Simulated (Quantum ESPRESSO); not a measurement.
**MnSe: exchange couplings by hand from total energies**

Can a spin model with two couplings foretell the energy of a further order of MnSe?

Calculated with Quantum ESPRESSO 7.5; PBE; plane waves with GBRV 1.5 PBE potentials, no spin-orbit coupling.

## 1. Set-up

It takes space group P6_3/mmc (No. 194, hexagonal). The conventional cell has a = 3.859 Å, b = 3.859 Å, c = 5.972 Å, α = 90.00°, β = 90.00°, γ = 120.00°. Mn has 6 Se at 2.68 Å and 2 Mn at 2.99 Å nearest. Se has 6 Mn at 2.68 Å nearest. Farther neighbours and most contacts between anions are not listed.

The cell comes from Materials Project 2023-11-01, a database of computed structures, and need not be the stable phase.

## 2. The parallel order

All energies count from this run.

File pw.in:

```
&CONTROL
  calculation = 'scf'
  prefix = 'pwscf'
  outdir = './tmp'
  pseudo_dir = './pseudo'
  disk_io = 'nowf'
/
&SYSTEM
  ibrav = 0
  nat = 4
  ntyp = 2
  ecutwfc = 40
  ecutrho = 280
  nbnd = 34
  occupations = 'smearing'
  smearing = 'gaussian'
  degauss = 0.00734986
  nspin = 2
  starting_magnetization(1) = 0.3
  starting_magnetization(2) = 0
/
&ELECTRONS
  conv_thr = 8d-09
  electron_maxstep = 150
  mixing_beta = 0.3
/
ATOMIC_SPECIES
Mn     54.9380 mn_pbe_v1.5.uspp.F.UPF
Se     78.9710 se_pbe_v1.uspp.F.UPF
CELL_PARAMETERS bohr
   7.2931519351    0.0000000000    0.0000000000
  -3.6465759674    6.3160548494    0.0000000000
   0.0000000000    0.0000000000   11.2862210937
ATOMIC_POSITIONS crystal
Mn      0.0000000000    0.0000000000    0.0000000000
Mn      0.0000000000    0.0000000000    0.5000000000
Se      0.6666666700    0.3333333300    0.2500000000
Se      0.3333333300    0.6666666700    0.7500000000
K_POINTS automatic
6 6 6 0 0 0
```

Command:

```sh
OMP_NUM_THREADS=1 mpirun -n 2 pw.x -nk 2 -in pw.in > pw.out
```

What it wrote:

```text
Program PWSCF v.7.5 starts
     [... lines left out ...]
     number of atoms/cell      =            4
     [... lines left out ...]
     number of electrons       =        42.00
     number of Kohn-Sham states=           34
     kinetic-energy cutoff     =      40.0000  Ry
     charge density cutoff     =     280.0000  Ry
     scf convergence threshold =      8.0E-09
     [... lines left out ...]
     24 Sym. Ops., with inversion, found (12 have fractional translation)
     [... lines left out ...]
     number of k points=    28  Gaussian smearing, width (Ry)=  0.0073
     [... lines left out ...]
     iteration # 11     ecut=    40.00 Ry     beta= 0.30
     [... lines left out ...]
     Magnetic moment per site  (integrated on atomic sphere of radius R)
     atom   1 (R=0.287)  charge= 13.3879  magn=  4.0135
     atom   2 (R=0.287)  charge= 13.3879  magn=  4.0135
     atom   3 (R=0.287)  charge=  4.2516  magn=  0.0742
     atom   4 (R=0.287)  charge=  4.2516  magn=  0.0742
     [... lines left out ...]
     the Fermi energy is    10.1827 ev
!    total energy              =    -509.72432774 Ry
     estimated scf accuracy    <          3.1E-09 Ry
     smearing contrib. (-TS)   =      -0.00100377 Ry
     [... lines left out ...]
     total magnetization       =     8.77 Bohr mag/cell
     absolute magnetization    =     8.78 Bohr mag/cell
     convergence has been achieved in  11 iterations
   JOB DONE.
```

Run time: 46 s. Hardware: 2 MPI ranks of Arm Neoverse V1, shared host; peak memory 0.33 GiB; 92 s of CPU time.

Spin moment in the atom's sphere by atom:

| atom | spin moment in the atom's sphere (μB) |
| --- | --- |
| Mn1 | 4.01 |
| Mn2 | 4.01 |
| Se3 | 0.07 |
| Se4 | 0.07 |

Read from the output:

```
smearing term TS       : 0.01366 eV
magnetization          : 8.771 μB
absolute magnetization : 8.776 μB
final state            : ferromagnetic
```

## 3. The orders used for the fit

The other orders were run with the same settings, on meshes that hold the same points. Free energies are divided by the number of Mn atoms; q is in fractions of the reciprocal vectors of the first run's cell.

| order | atoms | mesh | free energy (eV) | eV per Mn | largest moment (μB) |
| --- | --- | --- | --- | --- | --- |
| F ++ | 4 | 6×6×6 | -6935.1528 | -3467.5764 | 4.01 |
| AF q=(0,1/2,0) +-+- | 8 | 6×3×6 | -13870.6389 | -3467.6597 | 4.07 |
| AF q=(0,0,1/2) +-+- | 8 | 6×6×3 | -13870.6595 | -3467.6649 | 4.08 |

## 4. Counting neighbours

With E = −Σ J e_i·e_j over ordered pairs of unit vectors, turning a neighbour from parallel to opposed costs 2J a Mn atom. So an order lies 2 Σ n J over the parallel one, n being the opposed neighbours in each shell.

| shell | distance (Å) | neighbours | opposed in AF q=(0,1/2,0) +-+- | opposed in AF q=(0,0,1/2) +-+- | opposed in AF q=(0,1/2,1/2) +-+- |
| --- | --- | --- | --- | --- | --- |
| J1 | 2.99 | 2 | 0 | 1 | 1 |
| J2 | 3.86 | 6 | 4 | 0 | 4 |
| J3 | 4.88 | 12 | 8 | 6 | 6 |

Only J1 and J2 are kept.

## 5. Solving

```
2 × 4 × J2 = -83.3 meV    (AF q=(0,1/2,0) +-+-)
2 × 1 × J1 = -88.5 meV    (AF q=(0,0,1/2) +-+-)
J1 = -44.25 meV
J2 = -10.41 meV
```

## 6. The test

The couplings now give the orders that were left out:

```
2 × 1 × (-44.25) + 2 × 4 × (-10.41) = -171.8 meV    (AF q=(0,1/2,1/2) +-+-)
```

The runs themselves:

| order | atoms | mesh | free energy (eV) | eV per Mn | largest moment (μB) | over the parallel order (meV) | foretold (meV) |
| --- | --- | --- | --- | --- | --- | --- | --- |
| AF q=(0,1/2,1/2) +-+- | 8 | 6×3×6 | -13870.7092 | -3467.6773 | 4.08 | -100.9 | -171.8 |

## 7. Summary of results

| Item | Value |
| --- | --- |
| J1 (Mn–Mn at 2.99 Å) | -44.2 meV |
| J2 (Mn–Mn at 3.86 Å) | -10.4 meV |
| largest miss on the orders left out | 71 meV |

In words: The model misses the order left out by 71 meV, 70 % of the largest energy difference, so it fails: these couplings alone don't describe the crystal. The largest moment changes by 1.7 % between the orders. Shells that were dropped are folded into the couplings or show in the miss. The smearing is not Fermi–Dirac, so its width is no temperature.

[Logs and program files are shortened in this print: banners, set-up blocks, solver, clock and traceback lines can be left out without a mark of their own.]

[Logs are printed without paths, hosts, clocks, repeated set-up lines and the standing remarks that a program may print on its own settings, such as how far it seeks lower states.]

[Hosts, paths, dates, database ids (printed as entryN), source tags and the programs' standing remarks are cut or masked in the printed files.]

[Where a cell is said to come from a database of computed structures, the database is the Materials Project.]
